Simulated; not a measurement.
# Li6CoO4: paramagnetic NMR shifts

How far does Co shift the 7Li and 17O resonances of Li6CoO4 at 330 K?

What was measured: Weiss constant -8 K, effective moment 4.1 μB, 7Li shift -232 ppm at 320 K and 7Li shift 885 ppm at 320 K, in “Simulation of NMR Fermi contact shifts for Lithium battery materials: the need of an efficient hybrid functional approach” (2012; arXiv:1204.1138), quoting earlier work.

Program: an electronic-structure code. Level of theory: DFT, PBEsol+U, plane-wave PAW, default files (PAW set soft_2), collinear spin, scalar-relativistic. Results are calculated unless marked as measured.

## Step 1: Set-up

It takes space group P4_2/nmc (No. 137, tetragonal). The conventional cell has a = 6.474 Å, b = 6.474 Å, c = 4.607 Å, α = 90.00°, β = 90.00°, γ = 90.00°. Nearest to Co lie 4 O at 1.98 Å. O has 6 Li at 1.88 to 2.08 Å and 1 Co at 1.98 Å nearest. Nearest to Li lie 4 O at 1.95 to 2.08 Å. Nearest to Li lie 4 O at 1.88 to 1.95 Å. Farther neighbours and most contacts between anions are not listed.

The cell is a computed entry of the Materials Project. The atoms were relaxed beforehand at this level of theory at fixed cell, with all moments parallel.

## Step 2: All moments parallel

The hyperfine field is read from the state with all Co moments parallel, which stands for the saturated paramagnet. A Hubbard U holds the open shell closer to the ion than the plain functional does, which changes how much spin reaches the ligands.

input.yaml

```yaml
crystal:
  lattice:
    - [6.4741603674, 0.0, 0.0]
    - [0.0, 6.4741603674, 0.0]
    - [0.0, 0.0, 4.6073351322]
  atoms:
    - { symbol: Co, position: [0.5, 0.5, 0.5], spin: 3.0 }
    - { symbol: Co, position: [0.0, 0.0, 0.0], spin: 3.0 }
    - { symbol: O, position: [0.2641253424, 0.0, 0.7854227733] }
    - { symbol: O, position: [0.0, 0.7358746576, 0.2145772267] }
    - { symbol: O, position: [0.5, 0.2358746576, 0.2854227733] }
    - { symbol: O, position: [0.7358746576, 0.0, 0.7854227733] }
    - { symbol: O, position: [0.7641253424, 0.5, 0.7145772267] }
    - { symbol: O, position: [0.0, 0.2641253424, 0.2145772267] }
    - { symbol: O, position: [0.2358746576, 0.5, 0.7145772267] }
    - { symbol: O, position: [0.5, 0.7641253424, 0.2854227733] }
    - { symbol: Li, position: [0.717937925, 0.717937925, 0.0] }
    - { symbol: Li, position: [0.782062075, 0.217937925, 0.5] }
    - { symbol: Li, position: [0.717937925, 0.282062075, 0.0] }
    - { symbol: Li, position: [0.217937925, 0.217937925, 0.5] }
    - { symbol: Li, position: [0.282062075, 0.282062075, 0.0] }
    - { symbol: Li, position: [0.217937925, 0.782062075, 0.5] }
    - { symbol: Li, position: [0.782062075, 0.782062075, 0.5] }
    - { symbol: Li, position: [0.282062075, 0.717937925, 0.0] }
    - { symbol: Li, position: [0.0, 0.5, 0.4519632484] }
    - { symbol: Li, position: [0.0, 0.5, 0.9519632484] }
    - { symbol: Li, position: [0.5, 0.0, 0.0480367516] }
    - { symbol: Li, position: [0.5, 0.0, 0.5480367516] }
magnetization:
  spin_polarized: true
kpoints:
  mp_grid: { grid: [3, 3, 5] }
scf:
  lower_state_search: "off"
  occupations: { method: fermi_dirac, width: 0.02 }
hamiltonian:
  xc: pbesol
  hubbard: [{ species: Co, l: d, u_eff: 3.3 }]
output:
  efg:
    contact_densities: true
    quadrupole_moments_barn: { Co: 0.42, O: -0.02558, Li: -0.0401 }
  forces: false
  write_density: true
  write_potential: true
  elf: true
  volumetric_format: npy
```

On the command line:

```sh
$ dft run input.yaml --threads 8 --pin off --max-ram 16384MiB --backend cpu --events-out ev --progress --plain --runs-dir out
```

Numbers of over 12 decimals in the logs are rounded to 6 here.

The log of the run:

```text
[a pick of lines, long numbers rounded; other set-up, energy and force rows are left out]
Functional definition: PBEsol
Crystal: 22 atoms, lattice volume = 193.115 Å³
Basis set: ecut = 420 eV, 3803 PW (Γ)
Symmetry: 16 space group operations
Magnetic group: BNS 137.507 (UNI 1167), of the structure as read, at distance tolerance 5.8e-5 Å
k-points: 9 of 45
Functional: x = pbesol(κ = 0.804, μ = 0.123457), c = pbesol(β = 0.046)
SCF iter   1: F=—  HF=-17134.009056 eV  |F-HF|=—  |Δ(HF+E_count)|=         —  Δρ=2.60e-1 (↑6.72e-2 ↓2.60e-1)  dr2=1.51e2  dr2_m=1.75e1  M=4.642 μB ∫|m|=4.643 μB  β_m=0.30  ethr=3.10e-3  ⟨swp⟩=5.9  Hψ=5891  notcnv=0  defer=123
preconditioner: auto → Kerker (q_TF=auto, 2.513 Å⁻¹)  [metal: Δε(μ)=0.029 eV  Ē_g=14.167 eV  σ=0.020 eV  W_gap=0.33  n_scr=46 (ndim 8)  ℏωp=23.6 eV  f_vac=0.000  D(μ)=14.24/eV (n_scr^D=160)]
SCF iter   2: F=—  HF=-17121.650541 eV  |F-HF|=—  |Δ(HF+E_count)|=    1.24e1  Δρ=5.01e-2 (↑4.73e-2 ↓5.01e-2)  dr2=9.85e0  dr2_m=5.11e-1  M=6.000 μB ∫|m|=6.092 μB  β_m=0.30  ethr=3.10e-3  ⟨swp⟩=3.5  Hψ=3543  notcnv=0  defer=265
SCF iter   3: F=—  HF=-17121.426829 eV  |F-HF|=—  |Δ(HF+E_count)|=   2.24e-1  Δρ=2.97e-2 (↑2.32e-2 ↓2.97e-2)  dr2=3.15e0  dr2_m=3.29e-1  M=6.000 μB ∫|m|=6.053 μB  β_m=0.30  ethr=3.10e-3  ⟨swp⟩=2.4  Hψ=2937  notcnv=0  defer=297
SCF iter   4: F=—  HF=-17122.044869 eV  |F-HF|=—  |Δ(HF+E_count)|=   6.18e-1  Δρ=2.13e-2 (↑1.45e-2 ↓2.13e-2)  dr2=1.79e0  dr2_m=1.58e-1  M=6.000 μB ∫|m|=6.048 μB  β_m=0.59  ethr=2.67e-3  ⟨swp⟩=2.5  Hψ=2471  notcnv=0  defer=319
SCF iter   5: F=—  HF=-17123.029038 eV  |F-HF|=—  |Δ(HF+E_count)|=   9.84e-1  Δρ=1.51e-2 (↑1.16e-2 ↓1.51e-2)  dr2=1.24e0  dr2_m=1.24e-2  M=6.000 μB ∫|m|=6.059 μB  β_m=0.57  ethr=1.52e-3  ⟨swp⟩=2.4  Hψ=2391  notcnv=0  defer=311
SCF iter   6: F=—  HF=-17122.903283 eV  |F-HF|=—  |Δ(HF+E_count)|=   1.26e-1  Δρ=5.22e-3 (↑3.07e-3 ↓5.22e-3)  dr2=2.47e-1  dr2_m=5.77e-3  M=6.000 μB ∫|m|=6.053 μB  β_m=0.78  ethr=1.05e-3  ⟨swp⟩=2.0  Hψ=1940  notcnv=0  defer=311
SCF iter   7: F=—  HF=-17122.865959 eV  |F-HF|=—  |Δ(HF+E_count)|=   3.73e-2  Δρ=3.81e-3 (↑1.83e-3 ↓3.81e-3)  dr2=4.49e-2  dr2_m=2.57e-3  M=6.000 μB ∫|m|=6.048 μB  β_m=0.89  ethr=2.09e-4  ⟨swp⟩=2.1  Hψ=1936  notcnv=0  defer=312
SCF iter   8: F=—  HF=-17122.869832 eV  |F-HF|=—  |Δ(HF+E_count)|=   3.87e-3  Δρ=1.95e-3 (↑1.85e-3 ↓1.95e-3)  dr2=2.16e-2  dr2_m=1.45e-4  M=6.000 μB ∫|m|=6.049 μB  β_m=0.87  ethr=3.80e-5  ⟨swp⟩=2.2  Hψ=2034  notcnv=0  defer=315
SCF iter   9: F=—  HF=-17122.865524 eV  |F-HF|=—  |Δ(HF+E_count)|=   4.31e-3  Δρ=7.57e-4 (↑4.70e-4 ↓7.57e-4)  dr2=1.81e-3  dr2_m=7.93e-5  M=6.000 μB ∫|m|=6.051 μB  β_m=0.94  ethr=1.83e-5  ⟨swp⟩=2.1  Hψ=2396  notcnv=0  defer=315
SCF iter  10: F=—  HF=-17122.865462 eV  |F-HF|=—  |Δ(HF+E_count)|=   6.29e-5  Δρ=1.18e-4 (↑1.11e-4 ↓1.18e-4)  dr2=2.38e-4  dr2_m=6.05e-7  M=6.000 μB ∫|m|=6.051 μB  β_m=0.97  ethr=1.54e-6  ⟨swp⟩=2.0  Hψ=2327  notcnv=0  defer=315
SCF iter  11: F=—  HF=-17122.865457 eV  |F-HF|=—  |Δ(HF+E_count)|=   5.04e-6  Δρ=3.91e-5 (↑3.91e-5 ↓3.53e-5)  dr2=1.91e-5  dr2_m=1.05e-7  M=6.000 μB ∫|m|=6.051 μB  β_m=0.98  ethr=2.02e-7  ⟨swp⟩=2.0  Hψ=1684  notcnv=0  defer=315
SCF iter  12: F=—  HF=-17122.865464 eV  |F-HF|=—  |Δ(HF+E_count)|=   7.04e-6  Δρ=1.39e-5 (↑1.14e-5 ↓1.39e-5)  dr2=8.62e-7  dr2_m=8.59e-9  M=6.000 μB ∫|m|=6.051 μB  β_m=0.99  ethr=1.61e-8  ⟨swp⟩=2.0  Hψ=1812  notcnv=0  defer=315
SCF iter  13: F=—  HF=-17122.865464 eV  |F-HF|=—  |Δ(HF+E_count)|=   3.65e-7  Δρ=6.70e-6 (↑4.22e-6 ↓6.70e-6)  dr2=1.81e-7  dr2_m=3.53e-9  M=6.000 μB ∫|m|=6.051 μB  β_m=0.99  ethr=7.30e-10  ⟨swp⟩=2.0  Hψ=1833  notcnv=0  defer=315
SCF iter  14: F=-17122.865464 eV  HF=-17122.865464 eV  |F-HF|=1.08e-9  |Δ(HF+E_count)|=   2.72e-9  Δρ=1.18e-6 (↑6.44e-7 ↓1.18e-6)  dr2=6.05e-9  dr2_m=2.81e-10  M=6.000 μB ∫|m|=6.051 μB  ethr=8.47e-11  ⟨swp⟩=12.7  Hψ=7160  notcnv=0
SCF 1 converged in 14 iterations: F = -17122.865464 eV  dr2 = 6.05e-9
SCF converged after 14 iterations
Magnetization: 6.0000 μB (62.0000 up, 56.0000 down)
Absolute magnetization: 6.0459 μB (∫|ρ↑−ρ↓|, with the PAW one-centre terms)
Per-site moments (μB) at R_I (Å): [(2.379041, 0.814774), (2.379041, 0.814774), (0.067630, 0.774822), (0.067630, 0.774822), (0.067630, 0.774822), (0.067630, 0.774822), (0.067630, 0.774822), (0.067630, 0.774822), (0.067630, 0.774822), (0.067630, 0.774822), (0.000135839, 0.805122), (0.000135839, 0.805122), (0.000135839, 0.805122), (0.000135839, 0.805122), (0.000135839, 0.805122), (0.000135839, 0.805122), (0.000135839, 0.805122), (0.000135839, 0.805122), (0.00451377, 0.774822), (0.00451377, 0.774822), (0.00451377, 0.774822), (0.00451377, 0.774822)]
Free energy (F): -17122.865464 eV
Fermi energy:    6.714859 eV
--- PAW observables at the nuclei: V_zz in 10²¹ V/m², potentials from the cell's mean, atoms counted from 1 ---
  atom   1  Co V_zz =    +3.716873   η = 0.0000   by run symmetry: allowed   C_q = +37.7469 MHz
            electrostatic potential = -3379.846545 V   contact ρ = 114429.864026 e/Å³   contact ρ_s (e/Å³): all electrons -2.577803, valence +4.045610
  atom   2  Co V_zz =    +3.716873   η = 0.0000   by run symmetry: allowed   C_q = +37.7469 MHz
            electrostatic potential = -3379.846545 V   contact ρ = 114429.864026 e/Å³   contact ρ_s (e/Å³): all electrons -2.577803, valence +4.045610
  atom   3  O  V_zz =    +2.835754   η = 0.1196   by run symmetry: allowed   C_q = -1.7540 MHz
            electrostatic potential = -620.124148 V   contact ρ = 2141.828986 e/Å³   contact ρ_s (e/Å³): all electrons +0.300534, valence +0.420863
  atom   4  O  V_zz =    +2.835754   η = 0.1196   by run symmetry: allowed   C_q = -1.7540 MHz
            electrostatic potential = -620.124148 V   contact ρ = 2141.828986 e/Å³   contact ρ_s (e/Å³): all electrons +0.300534, valence +0.420863
  atom   5  O  V_zz =    +2.835754   η = 0.1196   by run symmetry: allowed   C_q = -1.7540 MHz
            electrostatic potential = -620.124148 V   contact ρ = 2141.828986 e/Å³   contact ρ_s (e/Å³): all electrons +0.300534, valence +0.420863
  atom   6  O  V_zz =    +2.835754   η = 0.1196   by run symmetry: allowed   C_q = -1.7540 MHz
            electrostatic potential = -620.124148 V   contact ρ = 2141.828986 e/Å³   contact ρ_s (e/Å³): all electrons +0.300534, valence +0.420863
  atom   7  O  V_zz =    +2.835754   η = 0.1196   by run symmetry: allowed   C_q = -1.7540 MHz
            electrostatic potential = -620.124148 V   contact ρ = 2141.828986 e/Å³   contact ρ_s (e/Å³): all electrons +0.300534, valence +0.420863
  atom   8  O  V_zz =    +2.835754   η = 0.1196   by run symmetry: allowed   C_q = -1.7540 MHz
            electrostatic potential = -620.124148 V   contact ρ = 2141.828986 e/Å³   contact ρ_s (e/Å³): all electrons +0.300534, valence +0.420863
  atom   9  O  V_zz =    +2.835754   η = 0.1196   by run symmetry: allowed   C_q = -1.7540 MHz
            electrostatic potential = -620.124148 V   contact ρ = 2141.828986 e/Å³   contact ρ_s (e/Å³): all electrons +0.300534, valence +0.420863
  atom  10  O  V_zz =    +2.835754   η = 0.1196   by run symmetry: allowed   C_q = -1.7540 MHz
            electrostatic potential = -620.124148 V   contact ρ = 2141.828986 e/Å³   contact ρ_s (e/Å³): all electrons +0.300534, valence +0.420863
  atom  11  Li V_zz =    -0.168311   η = 0.7492   by run symmetry: allowed   C_q = +0.1632 MHz
            electrostatic potential = -168.001764 V   contact ρ = 93.143148 e/Å³   contact ρ_s (e/Å³): all electrons -0.005468, valence -0.005341
  atom  12  Li V_zz =    -0.168311   η = 0.7492   by run symmetry: allowed   C_q = +0.1632 MHz
            electrostatic potential = -168.001764 V   contact ρ = 93.143148 e/Å³   contact ρ_s (e/Å³): all electrons -0.005468, valence -0.005341
  atom  13  Li V_zz =    -0.168311   η = 0.7492   by run symmetry: allowed   C_q = +0.1632 MHz
            electrostatic potential = -168.001764 V   contact ρ = 93.143148 e/Å³   contact ρ_s (e/Å³): all electrons -0.005468, valence -0.005341
  atom  14  Li V_zz =    -0.168311   η = 0.7492   by run symmetry: allowed   C_q = +0.1632 MHz
            electrostatic potential = -168.001764 V   contact ρ = 93.143148 e/Å³   contact ρ_s (e/Å³): all electrons -0.005468, valence -0.005341
  atom  15  Li V_zz =    -0.168311   η = 0.7492   by run symmetry: allowed   C_q = +0.1632 MHz
            electrostatic potential = -168.001764 V   contact ρ = 93.143148 e/Å³   contact ρ_s (e/Å³): all electrons -0.005468, valence -0.005341
  atom  16  Li V_zz =    -0.168311   η = 0.7492   by run symmetry: allowed   C_q = +0.1632 MHz
            electrostatic potential = -168.001764 V   contact ρ = 93.143148 e/Å³   contact ρ_s (e/Å³): all electrons -0.005468, valence -0.005341
  atom  17  Li V_zz =    -0.168311   η = 0.7492   by run symmetry: allowed   C_q = +0.1632 MHz
            electrostatic potential = -168.001764 V   contact ρ = 93.143148 e/Å³   contact ρ_s (e/Å³): all electrons -0.005468, valence -0.005341
  atom  18  Li V_zz =    -0.168311   η = 0.7492   by run symmetry: allowed   C_q = +0.1632 MHz
            electrostatic potential = -168.001764 V   contact ρ = 93.143148 e/Å³   contact ρ_s (e/Å³): all electrons -0.005468, valence -0.005341
  atom  19  Li V_zz =    -0.022690   η = 0.9981   by run symmetry: allowed   C_q = +0.0220 MHz
            electrostatic potential = -168.597514 V   contact ρ = 93.279953 e/Å³   contact ρ_s (e/Å³): all electrons +0.038905, valence +0.038944
  atom  20  Li V_zz =    -0.022690   η = 0.9981   by run symmetry: allowed   C_q = +0.0220 MHz
            electrostatic potential = -168.597514 V   contact ρ = 93.279953 e/Å³   contact ρ_s (e/Å³): all electrons +0.038905, valence +0.038944
  atom  21  Li V_zz =    -0.022690   η = 0.9981   by run symmetry: allowed   C_q = +0.0220 MHz
            electrostatic potential = -168.597514 V   contact ρ = 93.279953 e/Å³   contact ρ_s (e/Å³): all electrons +0.038905, valence +0.038944
  atom  22  Li V_zz =    -0.022690   η = 0.9981   by run symmetry: allowed   C_q = +0.0220 MHz
            electrostatic potential = -168.597514 V   contact ρ = 93.279953 e/Å³   contact ρ_s (e/Å³): all electrons +0.038905, valence +0.038944
--- Band table (eV; the first three rows and the last of 18) ---
  k-point 0 ↑: bands = ["-90.0455", "-90.0455", "-53.5194", "-53.5194", "-53.4389", "-53.4389", "-53.4389", "-53.4389", "-37.9647", "-37.9346", "-37.9346", "-37.9237", "-37.8652", "-37.8437", "-37.8437", "-37.8343", "-37.5157", "-37.4967", "-37.3882", "-37.3765", "-11.6848", "-11.4247", "-11.3764", "-11.3315", "-11.3315", "-11.2862", "-11.2590", "-11.2590", "0.3249", "0.4916", "0.4916", "0.5811", "0.6184", "0.7212",  [...]
  k-point 1 ↑: bands = ["-90.0455", "-90.0454", "-53.5194", "-53.5194", "-53.4389", "-53.4389", "-53.4389", "-53.4389", "-37.9552", "-37.9260", "-37.9260", "-37.9152", "-37.8746", "-37.8525", "-37.8525", "-37.8429", "-37.5036", "-37.4854", "-37.4005", "-37.3881", "-11.6625", "-11.4554", "-11.3617", "-11.3293", "-11.3293", "-11.2853", "-11.2569", "-11.2569", "0.3019", "0.5099", "0.5099", "0.5520", "0.5716", "0.7338",  [...]
  k-point 2 ↑: bands = ["-90.0455", "-90.0454", "-53.5194", "-53.5194", "-53.4389", "-53.4389", "-53.4389", "-53.4389", "-37.9301", "-37.9035", "-37.9035", "-37.8994", "-37.8929", "-37.8754", "-37.8754", "-37.8653", "-37.4719", "-37.4556", "-37.4325", "-37.4184", "-11.6030", "-11.5254", "-11.3277", "-11.3257", "-11.3257", "-11.2969", "-11.2535", "-11.2535", "0.3628", "0.4934", "0.5142", "0.5542", "0.5542", "0.6762",  [...]
  k-point 8 ↓: bands = ["-87.0241", "-87.0241", "-50.5445", "-50.5445", "-50.4881", "-50.4881", "-50.4881", "-50.4881", "-37.9196", "-37.9100", "-37.9072", "-37.9014", "-37.8882", "-37.8811", "-37.8744", "-37.8706", "-37.4566", "-37.4527", "-37.4183", "-37.4149", "-11.4057", "-11.3778", "-11.2024", "-11.1796", "-11.1558", "-11.1462", "-11.0851", "-11.0801", "1.0323", "1.0535", "1.3627", "1.3675", "1.6321", "1.8044",  [...]
Occupation matrices written to <dir>
```

Wall time 11 s (8 threads of Intel Xeon at 2.80GHz (Skylake/Cascade Lake), shared host); peak memory 1.2 GiB.

The cell holds 6.00 μB on 2 Co, so S = 1.50. The contact field is B = (2μ₀/3) μB ρ_s, 7.769 T for 1 e/Å³, and A_iso = γB/(2πS) sums over all ions. The valence part leaves out the polarisation of the shells that the files keep in the core (H has none; for Li and Na most or all inner electrons count as valence):

```csv
site,atom,atoms in cell,links to Co,field (T),valence part (T),A_iso (MHz)
Li(1),11,8,3 Co through links of 79° (2) and 102° (2),-0.0425,-0.0415,-0.469
Li(2),19,4,4 Co through links of 112° (2) and 174° (2),0.302,0.303,3.33
O,3,8,bonded to 1 Co at 1.98 Å,2.33,3.27,-8.99
```

Spin density in the ac plane at fractional y = 0.000, with atoms of Co and O and Li within 0.2 Å of it.

Ten even steps from '0' (-0.01 × 1e0 e/Å³) to '9' (7.59 × 1e0 e/Å³), each cell a mean:
```
510000000000000003
000000000000000000
000000000000000000
000000000000000000
000000000000000000
000000000000000000
000000000000000000
000000000000000000
000000000000000000
000000000000000000
100000000000000001
920000000000000005
```
Columns run along a (6.5 Å), rows up along c (4.6 Å). Atoms in or near the plane, at fractional coordinates: Co at (0.00, 0.00), O at (0.26, 0.79), O at (0.74, 0.79), Li at (0.50, 0.05), Li at (0.50, 0.55).

(Continued in part 2 of 2.)

[Logs are printed without paths, hosts, clocks, repeated set-up lines and the standing remarks that a program may print on its own settings, such as how far it seeks lower states.]

[Hosts, paths, dates, database ids (printed as entryN), source tags and the programs' standing remarks are cut or masked in the printed files.]
